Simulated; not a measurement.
# AlCl3 (C2/m): the host for defect calculations

Aim: the runs on the perfect crystal AlCl3 (C2/m) that a defect calculation needs first.

Program: an electronic-structure code. Level of theory: plane-wave PAW DFT, PBEsol; relaxation of the defect-free supercell from random displacements, a test of the host's stability. Results are calculated unless marked as measured.

**1. The starting structure**

The cell holds 64 atoms: 16 Al and 48 Cl. Its edges and angles: a = 11.866 Å, b = 11.866 Å, c = 13.156 Å, α = 98.3°, β = 98.3°, γ = 120.0°.

**2. Defect free supercell relaxed from displaced atoms**

The input displaces the atoms at random before the relaxation, so that it can leave a symmetric saddle if there is one.

pristine.rattled/input.yaml

```yaml
crystal:
  lattice:
    - [5.9336606915, -10.2762368582, 0.0035501775]
    - [5.9336606915, 10.2762368582, 0.0035501775]
    - [-3.8118194301, 0.0, 12.5917602798]
  atoms:
    - { symbol: Al, position: [0.416683632, 0.083316368, 0.0] }
    - { symbol: Al, position: [0.083316368, 0.416683632, 0.0] }
    - { symbol: Cl, position: [0.3958966476, 0.3958966476, 0.3944572341] }
    - { symbol: Cl, position: [0.1041033524, 0.1041033524, 0.1055427659] }
    - { symbol: Cl, position: [0.2838032612, 0.4634577704, 0.1054545086] }
    - { symbol: Cl, position: [0.0365422296, 0.2161967388, 0.3945454914] }
    - { symbol: Cl, position: [0.2161967388, 0.0365422296, 0.3945454914] }
    - { symbol: Cl, position: [0.4634577704, 0.2838032612, 0.1054545086] }
    - { symbol: Al, position: [0.416683632, 0.083316368, 0.5] }
    - { symbol: Al, position: [0.083316368, 0.416683632, 0.5] }
    - { symbol: Cl, position: [0.3958966476, 0.3958966476, 0.8944572341] }
    - { symbol: Cl, position: [0.1041033524, 0.1041033524, 0.6055427659] }
    - { symbol: Cl, position: [0.2838032612, 0.4634577704, 0.6054545087] }
    - { symbol: Cl, position: [0.0365422296, 0.2161967388, 0.8945454914] }
    - { symbol: Cl, position: [0.2161967388, 0.0365422296, 0.8945454914] }
    - { symbol: Cl, position: [0.4634577704, 0.2838032612, 0.6054545087] }
    - { symbol: Al, position: [0.416683632, 0.583316368, 0.0] }
    - { symbol: Al, position: [0.083316368, 0.916683632, 0.0] }
    - { symbol: Cl, position: [0.3958966476, 0.8958966476, 0.3944572341] }
    - { symbol: Cl, position: [0.1041033524, 0.6041033524, 0.1055427659] }
    - { symbol: Cl, position: [0.2838032612, 0.9634577704, 0.1054545086] }
    - { symbol: Cl, position: [0.0365422296, 0.7161967388, 0.3945454914] }
    - { symbol: Cl, position: [0.2161967388, 0.5365422296, 0.3945454914] }
    - { symbol: Cl, position: [0.4634577704, 0.7838032612, 0.1054545086] }
    - { symbol: Al, position: [0.416683632, 0.583316368, 0.5] }
    - { symbol: Al, position: [0.083316368, 0.916683632, 0.5] }
    - { symbol: Cl, position: [0.3958966476, 0.8958966476, 0.8944572341] }
    - { symbol: Cl, position: [0.1041033524, 0.6041033524, 0.6055427659] }
    - { symbol: Cl, position: [0.2838032612, 0.9634577704, 0.6054545087] }
    - { symbol: Cl, position: [0.0365422296, 0.7161967388, 0.8945454914] }
    - { symbol: Cl, position: [0.2161967388, 0.5365422296, 0.8945454914] }
    - { symbol: Cl, position: [0.4634577704, 0.7838032612, 0.6054545087] }
    - { symbol: Al, position: [0.916683632, 0.083316368, 0.0] }
    - { symbol: Al, position: [0.583316368, 0.416683632, 0.0] }
    - { symbol: Cl, position: [0.8958966476, 0.3958966476, 0.3944572341] }
    - { symbol: Cl, position: [0.6041033524, 0.1041033524, 0.1055427659] }
    - { symbol: Cl, position: [0.7838032612, 0.4634577704, 0.1054545086] }
    - { symbol: Cl, position: [0.5365422296, 0.2161967388, 0.3945454914] }
    - { symbol: Cl, position: [0.7161967388, 0.0365422296, 0.3945454914] }
    - { symbol: Cl, position: [0.9634577704, 0.2838032612, 0.1054545086] }
    - { symbol: Al, position: [0.916683632, 0.083316368, 0.5] }
    - { symbol: Al, position: [0.583316368, 0.416683632, 0.5] }
    - { symbol: Cl, position: [0.8958966476, 0.3958966476, 0.8944572341] }
    - { symbol: Cl, position: [0.6041033524, 0.1041033524, 0.6055427659] }
    - { symbol: Cl, position: [0.7838032612, 0.4634577704, 0.6054545087] }
    - { symbol: Cl, position: [0.5365422296, 0.2161967388, 0.8945454914] }
    - { symbol: Cl, position: [0.7161967388, 0.0365422296, 0.8945454914] }
    - { symbol: Cl, position: [0.9634577704, 0.2838032612, 0.6054545087] }
    - { symbol: Al, position: [0.916683632, 0.583316368, 0.0] }
    - { symbol: Al, position: [0.583316368, 0.916683632, 0.0] }
    - { symbol: Cl, position: [0.8958966476, 0.8958966476, 0.3944572341] }
    - { symbol: Cl, position: [0.6041033524, 0.6041033524, 0.1055427659] }
    - { symbol: Cl, position: [0.7838032612, 0.9634577704, 0.1054545086] }
    - { symbol: Cl, position: [0.5365422296, 0.7161967388, 0.3945454914] }
    - { symbol: Cl, position: [0.7161967388, 0.5365422296, 0.3945454914] }
    - { symbol: Cl, position: [0.9634577704, 0.7838032612, 0.1054545086] }
    - { symbol: Al, position: [0.916683632, 0.583316368, 0.5] }
    - { symbol: Al, position: [0.583316368, 0.916683632, 0.5] }
    - { symbol: Cl, position: [0.8958966476, 0.8958966476, 0.8944572341] }
    - { symbol: Cl, position: [0.6041033524, 0.6041033524, 0.6055427659] }
    - { symbol: Cl, position: [0.7838032612, 0.9634577704, 0.6054545087] }
    - { symbol: Cl, position: [0.5365422296, 0.7161967388, 0.8945454914] }
    - { symbol: Cl, position: [0.7161967388, 0.5365422296, 0.8945454914] }
    - { symbol: Cl, position: [0.9634577704, 0.7838032612, 0.6054545087] }
basis:
  ecutwfc: 420
  xc_grid: 2
hamiltonian:
  xc: pbesol
kpoints:
  mp_grid: { grid: [1, 1, 1] }
scf:
  occupations: { method: fermi_dirac, width: 0.01 }
  max_iter: 80
output:
  forces: true
relax:
  f_tol: 0.01
  max_steps: 120
  random_displacement: { amplitude: 0.08, seed: 57 }
checkpoint:
  write: "../pristine.rattled.run"
  compress: false
  write_wavefunctions: false
  write_every: 100000
```

Run with:

```sh
$ dft run input.yaml --threads 4 --pin off --max-ram 7536MiB --backend cpu --events-out ev --progress --plain --runs-dir out
```

Numbers of over 12 decimals in the logs are rounded to 6 here.

The program printed:

```text
[... repeated set-up lines and file paths are left out, and long positions are rounded to six places ...]
Engine: dft, aarch64-unknown-linux-gnu
Pseudopotentials: kind: paw
Pseudopotential: Al, paw, valence charge 3, recommended cutoff 420 eV (normal), Al.paw
Pseudopotential: Cl, paw, valence charge 7, recommended cutoff 420 eV (normal), Cl.paw
Functional definition: PBEsol
  exchange = pbesol_x
  correlation = pbesol_c
Crystal: 64 atoms, lattice volume = 1535.861 Å³
Basis set: ecut = 420 eV, 30011 PW (Γ), exchange–correlation on 160×160×180 points (8 copies of the dense FFT grid, shifted against one another)
Bands: 256, of which v1, the nominal top of the filled ones, is band 192 counted from 1 (191 counted from 0)
Symmetry: 1 space group operations
k-points: 1
Non-local potential: Al, projectors of the file, l = 0: 2, l = 1: 2, l = 2: 1
Non-local potential: Cl, projectors of the file, l = 0: 2, l = 1: 2, l = 2: 2
PAW form: soft (Blöchl's): semilocal exchange-correlation on the pseudo side does not see the compensation charge
PAW frozen core: Al, regenerated for the run's functional, and the local potential with it (the file was generated under x = pbe(κ = 0.804, μ = 0.219515), c = pbe(β = 0.066725))
PAW frozen core: Cl, regenerated for the run's functional, and the local potential with it (the file was generated under x = pbe(κ = 0.804, μ = 0.219515), c = pbe(β = 0.066725))
PAW one-centre angular grid: Al, 110 points (default); XC on 64 Gauss nodes
PAW one-centre angular grid: Cl, 110 points (default); XC on 64 Gauss nodes
Initial density: superposition of atomic densities (neutral atoms: chi_scale 0, normalization atom), corrected by the library's trained network
Initial wavefunctions: pseudopotential atomic-orbital guess
Functional: x = pbesol(κ = 0.804, μ = 0.123457), c = pbesol(β = 0.046)
SCF iter   1: F=—  HF=-59408.485344 eV  |F-HF|=—  |Δ(HF+E_count)|=         —  Δρ=3.78e-3  dr2=3.11e-1  ethr=1.77e-3  ⟨swp⟩=7.0  Hψ=1192  notcnv=0  defer=44
preconditioner: auto → Resta (q_TF=auto, 2.165 Å⁻¹)  ε∞=3.2  [insulator: Δε(μ)=4.942 eV  Ē_g=12.435 eV  σ=0.010 eV  W_gap=1.00  n_scr=258 (ndim 8)  ℏωp=18.6 eV  f_vac=0.105  D(μ)=0.00/eV (n_scr^D=0)  ε∞_Penn≈3.2]
SCF iter   2: F=—  HF=-59408.417437 eV  |F-HF|=—  |Δ(HF+E_count)|=   6.79e-2  Δρ=1.52e-3  dr2=4.02e-2  ethr=8.11e-5  ⟨swp⟩=2.0  Hψ=462  notcnv=0  defer=55
SCF iter   3: F=—  HF=-59408.414944 eV  |F-HF|=—  |Δ(HF+E_count)|=   2.49e-3  Δρ=3.97e-4  dr2=1.77e-3  ethr=1.05e-5  ⟨swp⟩=2.0  Hψ=352  notcnv=0  defer=55
SCF iter   4: F=—  HF=-59408.416974 eV  |F-HF|=—  |Δ(HF+E_count)|=   2.03e-3  Δρ=1.12e-4  dr2=4.06e-4  ethr=4.61e-7  ⟨swp⟩=2.0  Hψ=391  notcnv=0  defer=55
SCF iter   5: F=—  HF=-59408.416926 eV  |F-HF|=—  |Δ(HF+E_count)|=   4.83e-5  Δρ=3.23e-5  dr2=2.95e-5  ethr=1.06e-7  ⟨swp⟩=2.0  Hψ=337  notcnv=0  defer=55
SCF iter   6: F=—  HF=-59408.416953 eV  |F-HF|=—  |Δ(HF+E_count)|=   2.64e-5  Δρ=1.39e-5  dr2=6.02e-6  ethr=7.67e-9  ⟨swp⟩=2.0  Hψ=345  notcnv=0  defer=55
SCF iter   7: F=-59408.416953 eV  HF=-59408.416953 eV  |F-HF|=2.38e-8  |Δ(HF+E_count)|=   9.43e-8  Δρ=3.95e-6  dr2=5.43e-7  ethr=6.51e-10  ⟨swp⟩=4.0  Hψ=780  notcnv=0
SCF 1 converged in 7 iterations: F = -59408.416953 eV  dr2 = 5.43e-7
  greatest PAW one-centre occupation: 0.908 electrons in one spin orbital (limit 2), on the Cl atom at site 19 (counted from 0), in its partial waves of l = 0
relax step   1: F+E_penalty+E_count = -59408.41695266 eV  Δ(F+E_penalty+E_count) = +0.000e0 eV  max|allowed force component| = 1.506e0 eV/Å  Δτ_max = 0.0000 Å  (7 SCF iters, dr2 threshold 2.50e-6 eV, accepted)
[... the SCF cycles and remarks between the steps are left out from here to the last step ...]
relax step   2: F+E_penalty+E_count = -59409.36359471 eV  Δ(F+E_penalty+E_count) = -9.466e-1 eV  max|allowed force component| = 9.951e-1 eV/Å  Δτ_max = 0.1592 Å  (6 SCF iters, dr2 threshold 1.00e-4 eV, accepted)
relax step   3: F+E_penalty+E_count = -59409.90985676 eV  Δ(F+E_penalty+E_count) = -5.463e-1 eV  max|allowed force component| = 3.812e-2 eV/Å  Δτ_max = 0.1184 Å  (5 SCF iters, dr2 threshold 6.19e-5 eV, accepted)
relax step   4: F+E_penalty+E_count = -59409.90986487 eV  Δ(F+E_penalty+E_count) = -8.107e-6 eV  max|allowed force component| = 3.786e-2 eV/Å  Δτ_max = 0.0000 Å  (4 SCF iters, accepted)
SCF iter   1: F=—  HF=-59409.910334 eV  |F-HF|=—  |Δ(HF+E_count)|=         —  Δρ=3.57e-4  dr2=1.35e-3  ethr=5.10e-6  ⟨swp⟩=3.0  Hψ=511  notcnv=0  defer=55
SCF iter   2: F=—  HF=-59409.910121 eV  |F-HF|=—  |Δ(HF+E_count)|=   2.13e-4  Δρ=1.81e-4  dr2=2.99e-4  ethr=3.51e-7  ⟨swp⟩=1.0  Hψ=295  notcnv=0  defer=55
SCF iter   3: F=—  HF=-59409.910034 eV  |F-HF|=—  |Δ(HF+E_count)|=   8.66e-5  Δρ=3.26e-5  dr2=1.53e-5  ethr=7.79e-8  ⟨swp⟩=2.0  Hψ=393  notcnv=0  defer=55
SCF iter   4: F=—  HF=-59409.911397 eV  |F-HF|=—  |Δ(HF+E_count)|=   1.36e-3  Δρ=6.80e-6  dr2=1.08e-6  ethr=3.99e-9  ⟨swp⟩=2.0  Hψ=315  notcnv=0  defer=55
SCF iter   5: F=—  HF=-59409.911397 eV  |F-HF|=—  |Δ(HF+E_count)|=   2.23e-7  Δρ=2.22e-6  dr2=1.33e-7  ethr=2.81e-10  ⟨swp⟩=2.0  Hψ=337  notcnv=0  defer=55
SCF iter   6: F=-59409.911397 eV  HF=-59409.911397 eV  |F-HF|=8.59e-9  |Δ(HF+E_count)|=   6.01e-8  Δρ=6.36e-7  dr2=1.08e-8  ethr=2.60e-11  ⟨swp⟩=4.0  Hψ=647  notcnv=0
SCF 5 converged in 6 iterations: F = -59409.911397 eV  dr2 = 1.08e-8
relax step   5: F+E_penalty+E_count = -59409.91139726 eV  Δ(F+E_penalty+E_count) = -1.532e-3 eV  max|allowed force component| = 3.653e-3 eV/Å  Δτ_max = 0.0118 Å  (6 SCF iters, accepted)
SCF converged after 6 iterations
Free energy (F): -59409.911397 eV
Harris-Foulkes:  -59409.911397 eV  (|F-HF|=8.59e-9)
Internal energy: -59409.911397 eV  (E = F + TS)
E sigma→0 (E₀):  -59409.911397 eV
Fermi energy:    3.905842 eV
--- Per-component energies (eV) ---
  E_band       = -1372.226912
  E_kinetic    = 8140.696593
  E_local      = -14357.030577  (includes V_loc(G=0)·N_el)
  E_nonlocal   = 1533.313535
  E_hartree    = 4769.389410
  E_xc         = -5727.318161
  E_vxc        = -6307.422431  (∫ρ·V_xc dr)
  E_paw        = -38074.913172  (= ΣΔE_a)
  E_vpaw       = 79.433027  (= ΣTr[D̂ρ^β])
  E_aug_tail   = 0.004479  (compensation charges beyond the density's cutoff)
  E_ewald      = -15698.124470
  E_core_change = 4.070966  (= ΣΔE_core)
  E_smearing   = -0.000000  (= −TS)
  E_closure    = -0.000000  (closes the sum)
  Σ components = -59409.911397   (vs F -59409.911397, Δ=0.00e0)
--- Forces (eV/Å), atoms counted from 1 ---
  atom   1  Al    -0.00067678    -0.00145450    -0.00068083
  atom   2  Al    -0.00137969    -0.00072887     0.00071904
  atom   3  Cl    -0.00008273    -0.00053033     0.00032302
  atom   4  Cl    -0.00038807    -0.00040152    -0.00129676
  atom   5  Cl     0.00018962     0.00005315    -0.00059286
  atom   6  Cl     0.00078693     0.00007551     0.00151323
  atom   7  Cl     0.00068766    -0.00077589     0.00147566
  atom   8  Cl    -0.00029434     0.00055741    -0.00042425
  atom   9  Al    -0.00142710    -0.00056917    -0.00194542
  atom  10  Al    -0.00073706    -0.00104029    -0.00121285
  atom  11  Cl    -0.00014556     0.00001118    -0.00016255
  atom  12  Cl     0.00089380    -0.00095896     0.00054163
  atom  13  Cl     0.00016498     0.00009916     0.00122505
  atom  14  Cl     0.00050106    -0.00038328    -0.00080290
  atom  15  Cl     0.00067344    -0.00029487    -0.00139754
  atom  16  Cl     0.00056309     0.00001326     0.00090714
  atom  17  Al    -0.00133562     0.00155631    -0.00035271
  atom  18  Al    -0.00071990     0.00046761     0.00156656
  atom  19  Cl     0.00065667     0.00094646     0.00113805
  atom  20  Cl     0.00010856     0.00069111    -0.00090439
  atom  21  Cl    -0.00013430    -0.00019458    -0.00164138
  atom  22  Cl     0.00013302    -0.00011725     0.00060633
  atom  23  Cl     0.00071444     0.00026332     0.00158999
  atom  24  Cl    -0.00011535     0.00050681    -0.00075057
  atom  25  Al     0.00079195     0.00167919    -0.00058906
  atom  26  Al    -0.00092922     0.00301165    -0.00177672
  atom  27  Cl     0.00003120     0.00073848    -0.00051391
  atom  28  Cl     0.00029717     0.00102610     0.00067890
  atom  29  Cl     0.00102667    -0.00083405     0.00171207
  atom  30  Cl    -0.00055504     0.00065412    -0.00239236
  atom  31  Cl     0.00003993    -0.00094492    -0.00106817
  atom  32  Cl    -0.00032818     0.00013432     0.00066256
  atom  33  Al     0.00109034     0.00111251     0.00365255
  atom  34  Al     0.00103519     0.00117621     0.00191586
  atom  35  Cl    -0.00024793     0.00080239     0.00096624
  atom  36  Cl    -0.00018725     0.00127470    -0.00058951
  atom  37  Cl    -0.00033582     0.00069182    -0.00068373
  atom  38  Cl     0.00059830     0.00045552     0.00042438
  atom  39  Cl    -0.00025627    -0.00042983     0.00112132
  atom  40  Cl    -0.00020663    -0.00136334    -0.00080746
  atom  41  Al     0.00012848     0.00035123    -0.00203107
  atom  42  Al    -0.00027267    -0.00031904    -0.00023834
  atom  43  Cl     0.00019344     0.00046643    -0.00015305
  atom  44  Cl     0.00048979    -0.00055799     0.00168832
  atom  45  Cl    -0.00075309    -0.00000096     0.00016566
  atom  46  Cl    -0.00023624     0.00008135    -0.00039831
  atom  47  Cl    -0.00103046     0.00047589    -0.00166330
  atom  48  Cl    -0.00013243     0.00025356     0.00022407
  atom  49  Al     0.00107091    -0.00186553     0.00157357
  atom  50  Al     0.00057400    -0.00102746     0.00124557
  atom  51  Cl     0.00062064    -0.00136513     0.00177092
  atom  52  Cl    -0.00020908    -0.00057250    -0.00035231
  atom  53  Cl     0.00035524     0.00015933    -0.00133340
  atom  54  Cl    -0.00075192    -0.00047071     0.00112340
  atom  55  Cl    -0.00062461     0.00026782    -0.00019189
  atom  56  Cl     0.00052070    -0.00039613    -0.00101352
  atom  57  Al    -0.00014458    -0.00162287     0.00022825
  atom  58  Al     0.00143863    -0.00074444    -0.00262397
  atom  59  Cl     0.00006649    -0.00089212    -0.00164225
  atom  60  Cl    -0.00097308    -0.00061395     0.00145467
  atom  61  Cl    -0.00046678     0.00053826     0.00059822
  atom  62  Cl     0.00004493     0.00022980    -0.00040132
  atom  63  Cl    -0.00044788     0.00100257    -0.00049024
  atom  64  Cl     0.00004578    -0.00035573     0.00030259
  max |Σ_I F_I| component: 7.37e-6 eV/Å
--- Relaxed structure (5 steps of the walk, 5 accepted, 0 SCFs on fresh bases) ---
  F+E_penalty+E_count = -59409.91139726 eV   max|allowed force component| = 3.653e-3 eV/Å
  atoms:
    - { symbol: Al, position: [0.417691, 0.083816, 0.001195] }
    - { symbol: Al, position: [0.084330, 0.417190, 0.001102] }
    - { symbol: Cl, position: [0.395382, 0.395530, 0.394252] }
    - { symbol: Cl, position: [0.104906, 0.104453, 0.106778] }
    - { symbol: Cl, position: [0.284799, 0.463961, 0.106522] }
    - { symbol: Cl, position: [0.035673, 0.215613, 0.394466] }
    - { symbol: Cl, position: [0.215458, 0.035972, 0.394488] }
    - { symbol: Cl, position: [0.464588, 0.284324, 0.106566] }
    - { symbol: Al, position: [0.415955, 0.082817, 0.499936] }
    - { symbol: Al, position: [0.082598, 0.416143, 0.499896] }
    - { symbol: Cl, position: [0.397069, 0.396520, 0.895460] }
    - { symbol: Cl, position: [0.103175, 0.103397, 0.605555] }
    - { symbol: Cl, position: [0.283088, 0.462938, 0.605290] }
    - { symbol: Cl, position: [0.037437, 0.216664, 0.895660] }
    - { symbol: Cl, position: [0.217205, 0.036992, 0.895772] }
    - { symbol: Cl, position: [0.462810, 0.283312, 0.605346] }
    - { symbol: Al, position: [0.417735, 0.583782, 0.001108] }
    - { symbol: Al, position: [0.084324, 0.917209, 0.001197] }
    - { symbol: Cl, position: [0.395292, 0.895515, 0.394336] }
    - { symbol: Cl, position: [0.104950, 0.604414, 0.106745] }
    - { symbol: Cl, position: [0.284817, 0.964106, 0.106682] }
    - { symbol: Cl, position: [0.035772, 0.715708, 0.394477] }
    - { symbol: Cl, position: [0.215470, 0.535854, 0.394408] }
    - { symbol: Cl, position: [0.464558, 0.784237, 0.106576] }
    - { symbol: Al, position: [0.415969, 0.582745, 0.499863] }
    - { symbol: Al, position: [0.082590, 0.916166, 0.499933] }
    - { symbol: Cl, position: [0.397002, 0.896511, 0.895580] }
    - { symbol: Cl, position: [0.103278, 0.603418, 0.605491] }
    - { symbol: Cl, position: [0.283048, 0.963025, 0.605366] }
    - { symbol: Cl, position: [0.037591, 0.716769, 0.895777] }
    - { symbol: Cl, position: [0.217236, 0.536981, 0.895691] }
    - { symbol: Cl, position: [0.462761, 0.783208, 0.605352] }
    - { symbol: Al, position: [0.917649, 0.083775, 0.001091] }
    - { symbol: Al, position: [0.584315, 0.417115, 0.001041] }
    - { symbol: Cl, position: [0.895360, 0.395535, 0.394285] }
    - { symbol: Cl, position: [0.604952, 0.104413, 0.106766] }
    - { symbol: Cl, position: [0.784790, 0.463950, 0.106500] }
    - { symbol: Cl, position: [0.535773, 0.215670, 0.394498] }
    - { symbol: Cl, position: [0.715458, 0.035981, 0.394544] }
    - { symbol: Cl, position: [0.964485, 0.284288, 0.106515] }
    - { symbol: Al, position: [0.915933, 0.082777, 0.499962] }
    - { symbol: Al, position: [0.582632, 0.416184, 0.499902] }
    - { symbol: Cl, position: [0.897098, 0.396567, 0.895468] }
    - { symbol: Cl, position: [0.603172, 0.103414, 0.605560] }
    - { symbol: Cl, position: [0.783116, 0.463032, 0.605357] }
    - { symbol: Cl, position: [0.537435, 0.216613, 0.895663] }
    - { symbol: Cl, position: [0.717177, 0.036956, 0.895688] }
    - { symbol: Cl, position: [0.962852, 0.283304, 0.605386] }
    - { symbol: Al, position: [0.917689, 0.583789, 0.001104] }
    - { symbol: Al, position: [0.584283, 0.917150, 0.001124] }
    - { symbol: Cl, position: [0.895280, 0.895510, 0.394331] }
    - { symbol: Cl, position: [0.604990, 0.604413, 0.106669] }
    - { symbol: Cl, position: [0.784773, 0.964013, 0.106563] }
    - { symbol: Cl, position: [0.535746, 0.715725, 0.394465] }
    - { symbol: Cl, position: [0.715535, 0.535960, 0.394466] }
    - { symbol: Cl, position: [0.964477, 0.784242, 0.106578] }
    - { symbol: Al, position: [0.915999, 0.582804, 0.499906] }
    - { symbol: Al, position: [0.582544, 0.916158, 0.499973] }
    - { symbol: Cl, position: [0.897036, 0.896517, 0.895558] }
    - { symbol: Cl, position: [0.603278, 0.603472, 0.605457] }
    - { symbol: Cl, position: [0.783050, 0.963014, 0.605406] }
    - { symbol: Cl, position: [0.537466, 0.716689, 0.895657] }
    - { symbol: Cl, position: [0.717229, 0.536905, 0.895613] }
    - { symbol: Cl, position: [0.962825, 0.783262, 0.605372] }
```

Elapsed: 61 s, on 4 threads of Arm Neoverse N1, shared host; peak memory 1.4 GiB.

Step by step:

| step | energy less that of the first step (eV) | largest force component (eV/Å) |
| --- | --- | --- |
| 1 | 0.0000 | 1.5058 |
| 2 | -0.9466 | 0.9951 |
| 3 | -1.4929 | 0.0381 |
| 4 | -1.4929 | 0.0379 |
| 5 | -1.4944 | 0.0037 |

The atoms that moved most (Å, from the sites as typed, ahead of the random displacement, the mean shift of all atoms taken out):

| atom | dx | dy | dz | length |
| --- | --- | --- | --- | --- |
| Cl30 | 0.006 | -0.003 | 0.009 | 0.011 |
| Cl12 | -0.008 | 0.004 | -0.006 | 0.011 |
| Cl44 | -0.008 | 0.004 | -0.006 | 0.011 |
| Cl6 | -0.007 | 0.005 | -0.008 | 0.011 |
| Cl21 | 0.006 | -0.002 | 0.009 | 0.011 |
| Cl43 | 0.009 | -0.004 | 0.006 | 0.011 |
| Cl59 | 0.008 | -0.004 | 0.007 | 0.011 |
| Cl8 | 0.007 | -0.005 | 0.007 | 0.011 |

The relaxation ends 23 meV an atom lower than the displaced start, with a largest force component of 0.0037 eV/Å.

**3. What came out**

```yaml
symmetric_supercell_less_the_displaced_and_relaxed_one: 0.000 eV
```

The energy fell by 1.494 eV from the randomly displaced start; against the sites as typed, Cl30 ends farthest off, by 0.01 Å, once the mean shift is taken out. The displaced cell ends within 0.01 eV of the symmetric one, so no lower structure shows in this supercell. All at zero temperature.

[Logs are printed without paths, hosts, clocks, repeated set-up lines and the standing remarks that a program may print on its own settings, such as how far it seeks lower states.]

[Hosts, paths, dates, database ids (printed as entryN), source tags and the programs' standing remarks are cut or masked in the printed files.]

[Runs of the host that timed out are not shown.]

[For some hosts the program warned that the k-mesh of the response run may be too coarse for force constants and the static dielectric constant; such warnings are not always shown.]
